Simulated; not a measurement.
# ZrO2 (P2_1/c): Zr_i (6-fold void), q = +3, part 2 of 2

Aim: the structure, spin and electronic states of Zr_i (6-fold void) in ZrO2 (P2_1/c) with charge +3. The model is a cell of 96 host atoms with 1 Zr put in.

Plane-wave PAW DFT, r2SCAN; relaxation and single points of a defect supercell at fixed charge in a uniform background.

So far: The starting structure; Relaxing the atoms, r2SCAN.

### 3. Single point on the relaxed structure

Level of this step: plane-wave PAW DFT, r2SCAN; single point of a charged defect supercell on the structure relaxed with r2SCAN; PAW set soft_1.

The relaxed structure is kept and the sampling changed to a 2×2×2 shifted mesh. This run also reports how far each state near the gap is spread, and the spin density at the nuclei.

The sampling is now a 2×2×2 shifted mesh.

File qp3_M1.point/input.yaml:

```yaml
crystal:
  checkpoint: "../qp3_M1.relax.run"
  host: checkpoint
total_charge: 3
basis:
  ecutwfc: 500
  xc_grid: 2
hamiltonian:
  xc: r2scan
  pseudopotentials: { kind: paw, paw: { folder: soft_1 } }
kpoints:
  mp_grid: { grid: [2, 2, 2], shift: [0.5, 0.5, 0.5] }
magnetization:
  spin_polarized: true
  initial_magnetization: 1
  spin_locking: { lock_magnetization: hard }
scf:
  occupations: { method: fermi_dirac, width: 0.01 }
  max_iter: 60
output:
  forces: true
  eigenvalues: true
  charged_corrections:
    epsilon: [[5.41, 0.0, 0.17], [0.0, 5.46, 0.0], [0.17, 0.0, 5.06]]
    static_epsilon: [[24.57, 0.0, 1.56], [0.0, 22.75, 0.0], [1.56, 0.0, 17.9]]
    defect_position: [0.435378, 0.017799, 0.233722]
  eigenstates: { localisation: true }
  populations: true
  efg: {}
checkpoint:
  read: "../qp3_M1.relax.run"
  write: "../qp3_M1.point.run"
  compress: false
  write_wavefunctions: false
  write_every: 100000
```

Run with:

```console
$ dft run input.yaml --threads 6 --pin off --max-ram 37683MiB --backend cuda --events-out ev --progress --plain --runs-dir out
```

Numbers of over 12 decimals in the logs are rounded to 6 here.

Output:

```text
[...]
crystal.checkpoint: the structure is that of <dir>, a `relax` run, at its step 8: its result, under r2scan at a charge of 3 e; 97 atoms read, 0 with a starting moment; crystal.structure_sha256 for this input is
Zr: output.efg is read without spin–orbit coupling, which moves field gradients at and beside such atoms by some per cent and up to a factor of two; PAW files take it under magnetization.noncollinear and magnetization.spin_orbit
[...]
concurrent solve slots: 4 of 6 are kept, ahead of what memory takes: no pass of the eigensolver takes more rounds on 4
[...]
GPU FFT provider: cuFFT
GPU libraries: cuBLAS 13.8.2, cuFFT 12.4.0, cuSOLVER 12.3.4
Crystal: 97 atoms, lattice volume = 1132.759 Å³
Basis set: ecut = 500 eV, 28759 PW (Γ), exchange–correlation on 160×160×160 points (8 copies of the dense FFT grid, shifted against one another)
Bands: 486, of which v1, the nominal top of the filled ones, is band 389 counted from 1 (388 counted from 0)
Symmetry: 1 space group operations
[...]
k-points: 4 of 8 (time reversal used)
[...]
Stability of the state it starts from, as read at its close in the collinear treatment: not read, because the mixer in use, unlike msr1, does not test its closes by its own steps (another_mixer); its run was given moments
Starting moments: Σ|m| = 1 μB on 97 of 97 sites; this step starts from the density that it was given
[...]
GPU buffer pool allocated for 512000 grid points (all kernels)
[...]
SCF iter   5: F=-175057.076270 eV  HF=-175057.076270 eV  |F-HF|=6.52e-9  |Δ(HF+E_count)|=   4.77e-8  Δρ=1.11e-6 (↑1.11e-6 ↓1.10e-6)  dr2=3.90e-8  dr2_τ=6.25e-10  dr2_m=1.80e-10  M=1.000 μB ∫|m|=1.093 μB  ethr=1.29e-11  ⟨swp⟩=4.4  Hψ=10793  notcnv=0
SCF 1 converged in 5 iterations: F = -175057.076270 eV  dr2 = 3.90e-8
[...]
this state was not tested for a lower state beside it, because the mixer in use, unlike msr1, does not test its closes by its own steps (another_mixer; see scf.mixing.algorithm and scf.lower_state_search)
SCF converged after 5 iterations
Magnetization: 1.0000 μB (389.0000 up, 388.0000 down)
Absolute magnetization: 1.1052 μB (∫|ρ↑−ρ↓|, with the PAW one-centre terms)
[...]
Per-site moments (μB) at R_I (Å): [(0.000180998, 0.851201), (0.00350053, 0.820506), (0.00130493, 0.838488), [... 94 left out ...]
Free energy (F): -175057.076270 eV
[...]
Internal energy: -175057.076270 eV  (E = F + TS)
E sigma→0 (E₀):  -175057.076270 eV
Fermi energy:    13.432427 (↑ 13.522307, ↓ 12.093166) eV
[...]
--- Forces (eV/Å), atoms counted from 1 ---
  atom   1  Zr    -0.00981728     0.00240375     0.00716266
  atom   2  Zr    -0.00243506     0.00629082    -0.00107242
  [... 4 atoms left out ...]
  atom   7  O     -0.00062572     0.00977966     0.00326745
  [... 1 atom left out ...]
  atom   9  O      0.00541402    -0.00037313    -0.00851125
  [... 15 atoms left out ...]
  atom  25  Zr    -0.00857752    -0.00033181    -0.00257962
  atom  26  Zr    -0.00911552     0.00606563    -0.00873760
  [... 5 atoms left out ...]
  atom  32  O     -0.00362244    -0.00206457     0.00437686
  [... 2 atoms left out ...]
  atom  35  O      0.00833926    -0.01030022    -0.00831360
  atom  36  O      0.00111902    -0.00842202     0.01219004
  [... 16 atoms left out ...]
  atom  53  O      0.01195828     0.01036152    -0.00111466
  atom  54  O      0.00164575    -0.00035361    -0.00375499
  [... 42 atoms left out ...]
  atom  97  Zr    -0.00303273    -0.01075589     0.00513962
  max |Σ_I F_I| component: 2.37e-3 eV/Å
--- PAW observables at the nuclei: V_zz in 10²¹ V/m², potentials from the cell's mean, atoms counted from 1 ---
  [... 12 lines on atoms farther from the defect left out ...]
  atom   7  O  V_zz =    -1.927320   η = 0.8714   by run symmetry: allowed
            electrostatic potential = -627.535457 V   contact ρ = 2155.299977 e/Å³   contact ρ_s (e/Å³): all electrons +0.000792, valence +0.000549
  [... 2 lines on atoms farther from the defect left out ...]
  atom   9  O  V_zz =    -2.387106   η = 0.5456   by run symmetry: allowed
[...]
atom  25  Zr V_zz =    -8.317819   η = 0.1935   by run symmetry: allowed
[...]
atom  26  Zr V_zz =    +7.155254   η = 0.3361   by run symmetry: allowed
[...]
atom  32  O  V_zz =    +3.601569   η = 0.4840   by run symmetry: allowed
[...]
atom  35  O  V_zz =    -2.112519   η = 0.9285   by run symmetry: allowed
[...]
atom  36  O  V_zz =    +2.627112   η = 0.6857   by run symmetry: allowed
[...]
atom  53  O  V_zz =    -2.942670   η = 0.5784   by run symmetry: allowed
[...]
atom  54  O  V_zz =    +3.218249   η = 0.5317   by run symmetry: allowed
[...]
atom  97  Zr V_zz =   +17.539300   η = 0.2469   by run symmetry: allowed
[...]
F Makov-Payne    = n/a  (the rows are of the electrons' constant alone; dft place-levels tells what screens the charge)
[...]
--- Band table (eV; the first three rows and the last of 8) ---
[...]
[... further k-points left out ...]
--- Löwdin populations: 97 sites ---
  site symbol       q [e]    m [muB]
     0     Zr     10.4138     0.0005
     1     Zr     10.4748     0.0111
  [... 4 atoms left out ...]
     6      O      6.7551    -0.0001
  [... 1 atom left out ...]
     8      O      6.7178     0.0009
  [... 15 atoms left out ...]
    24     Zr     10.6436     0.3761
    25     Zr     10.4516     0.0388
  [... 5 atoms left out ...]
    31      O      6.7493    -0.0086
  [... 2 atoms left out ...]
    34      O      6.7009     0.0007
    35      O      6.6862     0.0171
  [... 16 atoms left out ...]
    52      O      6.7154    -0.0046
    53      O      6.6796     0.0184
  [... 42 atoms left out ...]
    96     Zr     10.8057     0.4135
  spilling = 0.004069 (of n_electrons = 777.000000)
```

It took 29 s on 1 × NVIDIA H100 80GB HBM3 with 6 threads of AMD EPYC 7R13 (Zen 3), shared host; peak memory 4 GiB.

In the SCF lines HF is the Harris–Foulkes energy and dr2 the Hartree energy of the density residual, in eV; the loop may stop once dr2 is under the threshold and the program's other checks hold. Hψ counts applications of the Hamiltonian.

Under r2SCAN at a 2×2×2 shifted mesh the largest force component on this structure is 0.02 eV/Å.

From eigenstates.tsv, first k-point; energies on the run's zero. The participation number counts the atoms that a state is spread over, of 97; bands count from 0.

```csv
spin,band,energy (eV),occupation,participation,largest share on,share
down,382,9.897,1.00,37.4,O77,0.08
down,383,9.937,1.00,38.8,O66,0.06
down,384,9.989,1.00,53.5,O35,0.04
down,385,10.020,1.00,40.1,O77,0.05
down,386,10.185,1.00,27.9,O42,0.07
down,387,10.215,1.00,26.2,O89,0.08
down,388,13.967,0.00,10.3,Zr97,0.23
down,389,14.320,0.00,11.8,Zr97,0.21
down,390,14.721,0.00,58.1,Zr27,0.04
down,391,14.799,0.00,45.4,Zr2,0.07
down,392,14.828,0.00,50.9,Zr52,0.06
up,383,9.934,1.00,39.0,O66,0.06
up,384,9.987,1.00,53.1,O35,0.04
up,385,10.018,1.00,40.3,O77,0.05
up,386,10.182,1.00,29.6,O42,0.07
up,387,10.211,1.00,29.0,O89,0.08
up,388,12.896,1.00,5.5,Zr97,0.30
up,389,14.155,0.00,10.8,Zr97,0.21
up,390,14.700,0.00,57.2,Zr27,0.04
up,391,14.767,0.00,30.9,Zr2,0.11
up,392,14.806,0.00,46.6,Zr52,0.07
up,393,14.939,0.00,51.2,Zr52,0.05
```

Under r2SCAN at the first k-point of a 2×2×2 shifted mesh, the highest filled state is spin up, spread over 6 of 97 atoms, and the lowest empty one, 1.07 eV above it, is spin down, spread over 10 of 97 atoms.

Valence electrons by atom (Löwdin), nearest atoms first, with the excess over far atoms of the same element, which can also hold differences between inequivalent host sites (the log counts sites from 0):

```csv
atom,distance from the centre (Å),electrons,excess
Zr97,0.12,10.806,0.388
O54,2.06,6.680,-0.025
O53,2.06,6.715,0.011
O35,2.07,6.701,-0.004
O9,2.11,6.718,0.013
O36,2.12,6.686,-0.019
O32,2.45,6.749,0.045
O7,2.47,6.755,0.050
```

The largest moments in the atoms' spheres: Zr97 0.18, Zr25 0.16, O54 0.02, O36 0.02, O34 0.01, Zr26 0.01 μB.

Isotropic hyperfine couplings from the contact spin densities (Fermi contact term with core polarisation, no dipolar part), the largest:

```csv
atom,isotope,distance from the centre (Å),contact spin density (e/Å³),A (MHz)
Zr97,91Zr,0.12,-0.613,37.9
Zr25,91Zr,2.50,-0.364,22.5
Zr26,91Zr,3.00,-0.121,7.5
O54,17O,2.06,0.0346,-3.1
O34,17O,4.28,0.0316,-2.8
Zr38,91Zr,5.37,0.0431,-2.7
Zr51,91Zr,3.24,0.0423,-2.6
O32,17O,2.45,0.0268,-2.4
Zr2,91Zr,3.04,-0.0384,2.4
O36,17O,2.12,0.0256,-2.3
```

From the caveats of place-levels on the r2SCAN run of this state at a 2×2×2 shifted mesh, each cut to its opening words:

- charge +3 (1 μB): it parts from the run that its charge is read beside by 3 carriers, of which the mean alone is read, by the spins about the atoms: that is narrow, but one of [...]
- charge +3 (1 μB): its alignment with the host at atomic sites is doubtful: the mean over the far sites moves by +0.0538 eV from their farther parts to their nearer, more than [...]
- charge +3 (1 μB): its displacements don't fall off away from the defect: farther atoms stand 0.035 Å off the host's places
- charge +3 (1 μB): flagged: stability check not made

### 4. Summary of results

```
charge                                                                 : +3
total moment                                                           : 1.00 μB, locked in the input
energy gained in the first finished relaxation of this state as set up : 12.29 eV, from the start as set up
largest displacement from the places given at the start                : 0.48 Å
neighbours of Zr97                                                     : O 2.04, O 2.05, O 2.11, O 2.13, O 2.17, O 2.36 Å
correction by place-levels, image charge and alignment (r2SCAN)        : 1.66 eV
highest filled state at the first k-point                              : spin up, spread over 6 of 97 atoms
lowest empty state at the first k-point                                : 1.07 eV above it, spin down, spread over 10 of 97 atoms
largest contact hyperfine coupling                                     : 38 MHz (91Zr, Zr97)
```

In words: At charge +3 the cell relaxes by 12.29 eV from its start (a figure that depends in part on that start) in its first finished relaxation; after the last one (r2SCAN) atoms stand up to 0.48 Å from the places given at the start; at the first k-point the highest filled state is spread over 6 of 97 atoms and the lowest empty one lies 1.07 eV above it. place-levels (r2SCAN) holds charge +3 at 1 μB, and puts (+4/+3) at 2.31 eV and (+3/+2) at 2.95 eV above the valence top, with a gap of 4.16 eV. The energy fell by 12.293 eV from the randomly displaced start; against the sites as typed, Zr25 ends farthest off, by 0.48 Å, once the mean shift is taken out. Against a neutral run at the same places, place-levels reads the difference in charge as narrow (1.67 Å where it is widest against the cell, wide from 1.82 Å); the carrier so read can be that of either run. What this leaves open: r2SCAN makes the gap too small and tends to spread out bound carriers.

[Logs are printed without paths, hosts, clocks, repeated set-up lines and the standing remarks that a program may print on its own settings, such as how far it seeks lower states.]

[Hosts, paths, dates, database ids (printed as entryN), source tags and the programs' standing remarks are cut or masked in the printed files.]

[A defect's name tells the site on which it was built; relaxed atoms can leave that site.]

[For some hosts the program warned that the k-mesh of the response run may be too coarse for force constants and the static dielectric constant; such warnings are not shown here.]
